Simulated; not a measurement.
# CePRuO: which magnetic order is lowest, part 2 of 2

Wanted: the moments of CePRuO and the energy of each order that was tried.

Plane-wave spin-polarised DFT; first run at PBE with U = 6 eV on Ce f; each input names its own settings.

So far, largest site moment (μB): step 2 (start 1: ferro ++) 0.920; step 5 (order 4, typed as antiferro q=(0,0,1/2) +−+−) 0.920; step 6 (order 5, typed as antiferro +−) 0.919; step 7 (start 6: antiferro q=(1/2,1/2,0) +−+−) 0.919; step 8 (run 7 (ferro ++)) 0.920.

In doubt: a part-filled 4f shell, where there is one, can sit in one of many states (steps 9, 10, 11, 12), so energies may not be the lowest and differences between runs may mislead; couplings from runs with rigid moments are approximate, which bears on exchange couplings and what follows from them; derivatives with an open 4f shell can jump between states (in some of the runs), which bears on exchange couplings and what follows from them.

### Step 9. Run 8 (antiferro q=(0,0,1/2) +−−+)

The same order again, its shells started from the orbital state of the lowest run.

Input file input.yaml:

```yaml
crystal:
  lattice:
    - [4.020868, 0.0, 0.0]
    - [0.0, 4.020868, 0.0]
    - [0.0, 0.0, 16.038424]
  atoms:
    - { symbol: Ce, position: [0.0, 0.5, 0.4245315], spin: 1.0 }
    - { symbol: Ce, position: [0.0, 0.5, 0.9245315], spin: -1.0 }
    - { symbol: Ce, position: [0.5, 0.0, 0.0754685], spin: -1.0 }
    - { symbol: Ce, position: [0.5, 0.0, 0.5754685], spin: 1.0 }
    - { symbol: P, position: [0.5, 0.0, 0.323525] }
    - { symbol: P, position: [0.5, 0.0, 0.823525] }
    - { symbol: P, position: [0.0, 0.5, 0.176475] }
    - { symbol: P, position: [0.0, 0.5, 0.676475] }
    - { symbol: Ru, position: [0.0, 0.0, 0.25] }
    - { symbol: Ru, position: [0.0, 0.0, 0.75] }
    - { symbol: Ru, position: [0.5, 0.5, 0.25] }
    - { symbol: Ru, position: [0.5, 0.5, 0.75] }
    - { symbol: O, position: [0.5, 0.5, 0.0] }
    - { symbol: O, position: [0.5, 0.5, 0.5] }
    - { symbol: O, position: [0.0, 0.0, 0.0] }
    - { symbol: O, position: [0.0, 0.0, 0.5] }
magnetization:
  spin_polarized: true
kpoints:
  mp_grid: { grid: [8, 8, 2] }
hamiltonian:
  xc: pbe
  hubbard:
    occupation_matrices:
      a0_more:
        matrix:
          - [0.0089, 0.0, 0.0, -0.0003, 0.0, 0.0, 0.0]
          - [0.0, 0.0084, -0.0001, 0.0, 0.0, -0.0003, 0.0001]
          - [0.0, -0.0001, 0.6349, 0.0, 0.0, -0.0002, -0.4697]
          - [-0.0003, 0.0, 0.0, 0.0208, 0.0, 0.0, 0.0]
          - [0.0, 0.0, 0.0, 0.0, 0.0086, 0.0, 0.0]
          - [0.0, -0.0003, -0.0002, 0.0, 0.0, 0.0111, 0.0001]
          - [0.0, 0.0001, -0.4697, 0.0, 0.0, 0.0001, 0.3649]
      a0_less:
        matrix:
          - [0.0084, 0.0, 0.0, 0.0001, 0.0, 0.0, 0.0]
          - [0.0, 0.0076, 0.0, 0.0, 0.0, -0.0007, 0.0]
          - [0.0, 0.0, 0.0072, 0.0, 0.0, 0.0, 0.0011]
          - [0.0001, 0.0, 0.0, 0.019, 0.0, 0.0, 0.0]
          - [0.0, 0.0, 0.0, 0.0, 0.0082, 0.0, 0.0]
          - [0.0, -0.0007, 0.0, 0.0, 0.0, 0.0103, 0.0]
          - [0.0, 0.0, 0.0011, 0.0, 0.0, 0.0, 0.01]
      a1_more:
        matrix:
          - [0.0089, 0.0, 0.0, -0.0003, 0.0, 0.0, 0.0]
          - [0.0, 0.0084, -0.0001, 0.0, 0.0, -0.0003, 0.0001]
          - [0.0, -0.0001, 0.6349, 0.0, 0.0, -0.0002, -0.4697]
          - [-0.0003, 0.0, 0.0, 0.0208, 0.0, 0.0, 0.0]
          - [0.0, 0.0, 0.0, 0.0, 0.0086, 0.0, 0.0]
          - [0.0, -0.0003, -0.0002, 0.0, 0.0, 0.0111, 0.0001]
          - [0.0, 0.0001, -0.4697, 0.0, 0.0, 0.0001, 0.3649]
      a1_less:
        matrix:
          - [0.0084, 0.0, 0.0, 0.0001, 0.0, 0.0, 0.0]
          - [0.0, 0.0076, 0.0, 0.0, 0.0, -0.0007, 0.0]
          - [0.0, 0.0, 0.0072, 0.0, 0.0, 0.0, 0.0011]
          - [0.0001, 0.0, 0.0, 0.019, 0.0, 0.0, 0.0]
          - [0.0, 0.0, 0.0, 0.0, 0.0082, 0.0, 0.0]
          - [0.0, -0.0007, 0.0, 0.0, 0.0, 0.0103, 0.0]
          - [0.0, 0.0, 0.0011, 0.0, 0.0, 0.0, 0.01]
    sites:
      - { site: 0, l: f, u_eff: 6.0, starting_ns: [{ spin: up, occupation_matrix: a0_more }, { spin: down, occupation_matrix: a0_less }] }
      - { site: 1, l: f, u_eff: 6.0, starting_ns: [{ spin: up, occupation_matrix: a0_less }, { spin: down, occupation_matrix: a0_more }] }
      - { site: 2, l: f, u_eff: 6.0, starting_ns: [{ spin: up, occupation_matrix: a1_less }, { spin: down, occupation_matrix: a1_more }] }
      - { site: 3, l: f, u_eff: 6.0, starting_ns: [{ spin: up, occupation_matrix: a1_more }, { spin: down, occupation_matrix: a1_less }] }
scf:
  occupations: { method: fermi_dirac, width: 0.05 }
  lower_state_search: "off"
checkpoint:
  write: ground.run
  compress: false
  write_wavefunctions: false
  write_every: 100000
```

Run with:

```console
$ dft run input.yaml --threads 4 --pin off --max-ram 8192MiB --backend cpu --events-out ev --progress --plain --runs-dir out
```

Elapsed: 2 min, on 4 threads of Arm Neoverse V1, shared host; peak memory 3.3 GiB; 8 min of CPU time.

The run ends antiferromagnetic, with moments up to 0.920 μB.

It ends on the same state as the earlier run of this order.

### Step 10. Order 9, typed as antiferro q=(0,1/2,0) +−+−

The same order again, its shells started from the orbital state of the lowest run.

input.yaml, as its differences from that of step 9:

```diff
@@ -3,21 +3,21 @@
     - [4.020868, 0.0, 0.0]
-    - [0.0, 4.020868, 0.0]
-    - [0.0, 0.0, 16.038424]
+    - [0.0, 8.041736, 0.0]
+    - [0.0, 0.0, 8.019212]
   atoms:
-    - { symbol: Ce, position: [0.0, 0.5, 0.4245315], spin: 1.0 }
-    - { symbol: Ce, position: [0.0, 0.5, 0.9245315], spin: -1.0 }
-    - { symbol: Ce, position: [0.5, 0.0, 0.0754685], spin: -1.0 }
-    - { symbol: Ce, position: [0.5, 0.0, 0.5754685], spin: 1.0 }
-    - { symbol: P, position: [0.5, 0.0, 0.323525] }
-    - { symbol: P, position: [0.5, 0.0, 0.823525] }
-    - { symbol: P, position: [0.0, 0.5, 0.176475] }
-    - { symbol: P, position: [0.0, 0.5, 0.676475] }
[... 19 atom lines left out ...]
+    - { symbol: O, position: [0.5, 0.75, 0.0] }
     - { symbol: O, position: [0.0, 0.0, 0.0] }
-    - { symbol: O, position: [0.0, 0.0, 0.5] }
+    - { symbol: O, position: [0.0, 0.5, 0.0] }
 magnetization:
@@ -25,3 +25,3 @@
 kpoints:
-  mp_grid: { grid: [8, 8, 2] }
+  mp_grid: { grid: [8, 4, 4] }
 hamiltonian:
@@ -69,4 +69,4 @@
       - { site: 1, l: f, u_eff: 6.0, starting_ns: [{ spin: up, occupation_matrix: a0_less }, { spin: down, occupation_matrix: a0_more }] }
-      - { site: 2, l: f, u_eff: 6.0, starting_ns: [{ spin: up, occupation_matrix: a1_less }, { spin: down, occupation_matrix: a1_more }] }
-      - { site: 3, l: f, u_eff: 6.0, starting_ns: [{ spin: up, occupation_matrix: a1_more }, { spin: down, occupation_matrix: a1_less }] }
+      - { site: 2, l: f, u_eff: 6.0, starting_ns: [{ spin: up, occupation_matrix: a1_more }, { spin: down, occupation_matrix: a1_less }] }
+      - { site: 3, l: f, u_eff: 6.0, starting_ns: [{ spin: up, occupation_matrix: a1_less }, { spin: down, occupation_matrix: a1_more }] }
 scf:
```

It took 1.9 min on 4 threads; peak memory 3.3 GiB; 7.6 min of CPU time.

The run ends antiferromagnetic, with moments up to 0.919 μB.

It ends on the same state as the earlier run of this order.

### Step 11. Start 10: antiferro +−

The same order again, its shells started from the orbital state of the lowest run.

input.yaml, as its differences from that of step 10:

```diff
@@ -3,21 +3,13 @@
     - [4.020868, 0.0, 0.0]
-    - [0.0, 8.041736, 0.0]
+    - [0.0, 4.020868, 0.0]
     - [0.0, 0.0, 8.019212]
   atoms:
-    - { symbol: Ce, position: [0.0, 0.25, 0.849063], spin: 1.0 }
-    - { symbol: Ce, position: [0.0, 0.75, 0.849063], spin: -1.0 }
-    - { symbol: Ce, position: [0.5, 0.0, 0.150937], spin: 1.0 }
-    - { symbol: Ce, position: [0.5, 0.5, 0.150937], spin: -1.0 }
+    - { symbol: Ce, position: [0.0, 0.5, 0.849063], spin: 1.0 }
+    - { symbol: Ce, position: [0.5, 0.0, 0.150937], spin: -1.0 }
     - { symbol: P, position: [0.5, 0.0, 0.64705] }
-    - { symbol: P, position: [0.5, 0.5, 0.64705] }
-    - { symbol: P, position: [0.0, 0.25, 0.35295] }
-    - { symbol: P, position: [0.0, 0.75, 0.35295] }
+    - { symbol: P, position: [0.0, 0.5, 0.35295] }
     - { symbol: Ru, position: [0.0, 0.0, 0.5] }
-    - { symbol: Ru, position: [0.0, 0.5, 0.5] }
-    - { symbol: Ru, position: [0.5, 0.25, 0.5] }
-    - { symbol: Ru, position: [0.5, 0.75, 0.5] }
-    - { symbol: O, position: [0.5, 0.25, 0.0] }
-    - { symbol: O, position: [0.5, 0.75, 0.0] }
+    - { symbol: Ru, position: [0.5, 0.5, 0.5] }
+    - { symbol: O, position: [0.5, 0.5, 0.0] }
     - { symbol: O, position: [0.0, 0.0, 0.0] }
-    - { symbol: O, position: [0.0, 0.5, 0.0] }
 magnetization:
@@ -25,3 +17,3 @@
 kpoints:
-  mp_grid: { grid: [8, 4, 4] }
+  mp_grid: { grid: [8, 8, 4] }
 hamiltonian:
@@ -68,5 +60,3 @@
       - { site: 0, l: f, u_eff: 6.0, starting_ns: [{ spin: up, occupation_matrix: a0_more }, { spin: down, occupation_matrix: a0_less }] }
-      - { site: 1, l: f, u_eff: 6.0, starting_ns: [{ spin: up, occupation_matrix: a0_less }, { spin: down, occupation_matrix: a0_more }] }
-      - { site: 2, l: f, u_eff: 6.0, starting_ns: [{ spin: up, occupation_matrix: a1_more }, { spin: down, occupation_matrix: a1_less }] }
-      - { site: 3, l: f, u_eff: 6.0, starting_ns: [{ spin: up, occupation_matrix: a1_less }, { spin: down, occupation_matrix: a1_more }] }
+      - { site: 1, l: f, u_eff: 6.0, starting_ns: [{ spin: up, occupation_matrix: a1_less }, { spin: down, occupation_matrix: a1_more }] }
 scf:
```

Wall time 2.3 min (4 threads); peak memory 1.6 GiB; 9.2 min of CPU time.

The run ends antiferromagnetic, with moments up to 0.919 μB.

It ends on the same state as the earlier run of this order.

### Step 12. Run 11 (antiferro q=(0,0,1/2) +−+−)

The same order again, its shells started from the orbital state of the lowest run.

input.yaml, as its differences from that of step 11:

```diff
@@ -4,12 +4,20 @@
     - [0.0, 4.020868, 0.0]
-    - [0.0, 0.0, 8.019212]
+    - [0.0, 0.0, 16.038424]
   atoms:
-    - { symbol: Ce, position: [0.0, 0.5, 0.849063], spin: 1.0 }
-    - { symbol: Ce, position: [0.5, 0.0, 0.150937], spin: -1.0 }
-    - { symbol: P, position: [0.5, 0.0, 0.64705] }
-    - { symbol: P, position: [0.0, 0.5, 0.35295] }
-    - { symbol: Ru, position: [0.0, 0.0, 0.5] }
-    - { symbol: Ru, position: [0.5, 0.5, 0.5] }
+    - { symbol: Ce, position: [0.0, 0.5, 0.4245315], spin: 1.0 }
+    - { symbol: Ce, position: [0.0, 0.5, 0.9245315], spin: -1.0 }
+    - { symbol: Ce, position: [0.5, 0.0, 0.0754685], spin: 1.0 }
+    - { symbol: Ce, position: [0.5, 0.0, 0.5754685], spin: -1.0 }
+    - { symbol: P, position: [0.5, 0.0, 0.323525] }
+    - { symbol: P, position: [0.5, 0.0, 0.823525] }
+    - { symbol: P, position: [0.0, 0.5, 0.176475] }
+    - { symbol: P, position: [0.0, 0.5, 0.676475] }
+    - { symbol: Ru, position: [0.0, 0.0, 0.25] }
+    - { symbol: Ru, position: [0.0, 0.0, 0.75] }
+    - { symbol: Ru, position: [0.5, 0.5, 0.25] }
+    - { symbol: Ru, position: [0.5, 0.5, 0.75] }
     - { symbol: O, position: [0.5, 0.5, 0.0] }
+    - { symbol: O, position: [0.5, 0.5, 0.5] }
     - { symbol: O, position: [0.0, 0.0, 0.0] }
+    - { symbol: O, position: [0.0, 0.0, 0.5] }
 magnetization:
@@ -17,3 +25,3 @@
 kpoints:
-  mp_grid: { grid: [8, 8, 4] }
+  mp_grid: { grid: [8, 8, 2] }
 hamiltonian:
@@ -60,3 +68,5 @@
       - { site: 0, l: f, u_eff: 6.0, starting_ns: [{ spin: up, occupation_matrix: a0_more }, { spin: down, occupation_matrix: a0_less }] }
-      - { site: 1, l: f, u_eff: 6.0, starting_ns: [{ spin: up, occupation_matrix: a1_less }, { spin: down, occupation_matrix: a1_more }] }
+      - { site: 1, l: f, u_eff: 6.0, starting_ns: [{ spin: up, occupation_matrix: a0_less }, { spin: down, occupation_matrix: a0_more }] }
+      - { site: 2, l: f, u_eff: 6.0, starting_ns: [{ spin: up, occupation_matrix: a1_more }, { spin: down, occupation_matrix: a1_less }] }
+      - { site: 3, l: f, u_eff: 6.0, starting_ns: [{ spin: up, occupation_matrix: a1_less }, { spin: down, occupation_matrix: a1_more }] }
 scf:
```

Wall time 2 min (4 threads); peak memory 3.3 GiB; 7.8 min of CPU time.

The run ends antiferromagnetic, with moments up to 0.920 μB, 0.0517 meV an atom above the first run in free energy.

It ends on the same state as the earlier run of this order.

### Step 13. Ranking

Lowest of the starts tried; no proof of the ground state. Ranking, by row:

```tsv
typed order	final state	order kept	energy over the lowest (meV an atom)	energy (meV a magnetic atom)	largest moment (μB)	net moment (μB a cell)	atoms
antiferro q=(1/2,1/2,0) +-+-	antiferromagnetic	yes	0	0	0.919	0	16
ferro ++	ferromagnetic	yes	0.041	0.165	0.92	1.964	8
antiferro q=(0,0,1/2) +--+	antiferromagnetic	yes	0.042	0.166	0.92	0	16
antiferro q=(0,1/2,0) +-+-	antiferromagnetic	yes	0.048	0.192	0.919	0	16
antiferro +-	antiferromagnetic	yes	0.091	0.365	0.919	0	8
antiferro q=(0,0,1/2) +-+-	antiferromagnetic	yes	0.093	0.372	0.92	0	16
```

### Step 14. Do the couplings give these energies?

Couplings from a run on the lowest state (rigid moments), the nearest shells, then any above a tenth of the largest J:

```tsv
pair	distance (Å)	mean J (meV)	range within the shell (meV)
Ce–Ce	3.73	0.0284	0
Ce–Ce	4.02	-0.0207	0.045
Ce–Ce	5.69	0.00941	0
Ce–Ce	6.28	-0.00647	0
Ce–Ce	6.80	0.00114	0
Ce–Ce	8.02	0.00298	0
Ce–Ce	8.04	-0.00373	0.015
Ce–Ce	8.47	-7.5e-4	0
Ce–Ce	8.99	-0.00367	0
```

With E = −Σ J e·e over ordered pairs, summed pair by pair out to 11.37 Å, the orders cost (meV a magnetic atom):

```tsv
typed order	self-consistent	from the couplings
antiferro q=(1/2,1/2,0) +-+-	0.0	0.0
ferro ++	0.2	0.1
antiferro q=(0,0,1/2) +--+	0.2	0.1
antiferro q=(0,1/2,0) +-+-	0.2	0.1
antiferro +-	0.4	0.3
antiferro q=(0,0,1/2) +-+-	0.4	0.4
```

### Step 15. Results

```
lowest state found                : antiferromagnetic (typed antiferro q=(1/2,1/2,0) +−+−)
largest site moment in that state : 0.919 μB
net moment a cell in that state   : 0 μB
next state                        : ferromagnetic, 0.165 meV a magnetic atom higher
```

**Reading.** Of the runs that finished, the antiferromagnetic state from the start «antiferro q=(1/2,1/2,0) +−+−» lies lowest, with moments up to 0.919 μB, 0.17 meV a magnetic atom below the next, a ferromagnetic state. The two lowest states lie so close that the mesh, the functional or spin–orbit coupling could swap them. The moments on Ce change by no more than 1 % between the orders, so they keep their size. The couplings rank the orders otherwise than the self-consistent runs; why was not tested. These are free energies at a smearing of 0.05 eV; extrapolated to zero width the step to the next state is 0.238 meV a magnetic atom.

**Limits.** Only free energies at a smearing of 0.05 eV are compared; with states at the Fermi level the differences shift at zero width. Only 6 distinct collinear end states were compared; further patterns, canted and longer-period orders are not in the ranking. Computed site moments are spin alone, and a bulk measurement is set against the net moment of the parallel state; measured ones hold the orbital part as well. The cell is a computed entry of a database, at its computed volume; whether it is the phase that this substance takes at low temperature was not checked, so the results belong to this structure alone. The program's own search for lower states was off in the run that this rests on. Compounds of Ce, Sm and Yb can be of mixed valence; a U then imposes a local moment that the real crystal need not have. Open f shells have many stationary orbital fillings and no spin–orbit coupling acts here, so the state need not be the lowest and spin-only moments miss the orbital part.

Calculation against experiment:

```
                                     quantity  measured  PBE with U = 6 eV on Ce f
moment (net of the parallel state, a Ce) (μB)       0.3            0.98 (+227.3 %)
```

Measured values from arxiv:0709.4144 (2007).

**Verdict.** The moment is off by +227.3 %. No cell relaxation is part of this session.

[Logs and program files are shortened in this print: banners, set-up blocks, solver, clock and traceback lines can be left out without a mark of their own.]

[Logs are printed without paths, hosts, clocks, repeated set-up lines and the standing remarks that a program may print on its own settings, such as how far it seeks lower states.]

[Hosts, paths, dates, database ids (printed as entryN), source tags and the programs' standing remarks are cut or masked in the printed files.]

[Where a cell is said to come from a database of computed structures, the database is the Materials Project.]
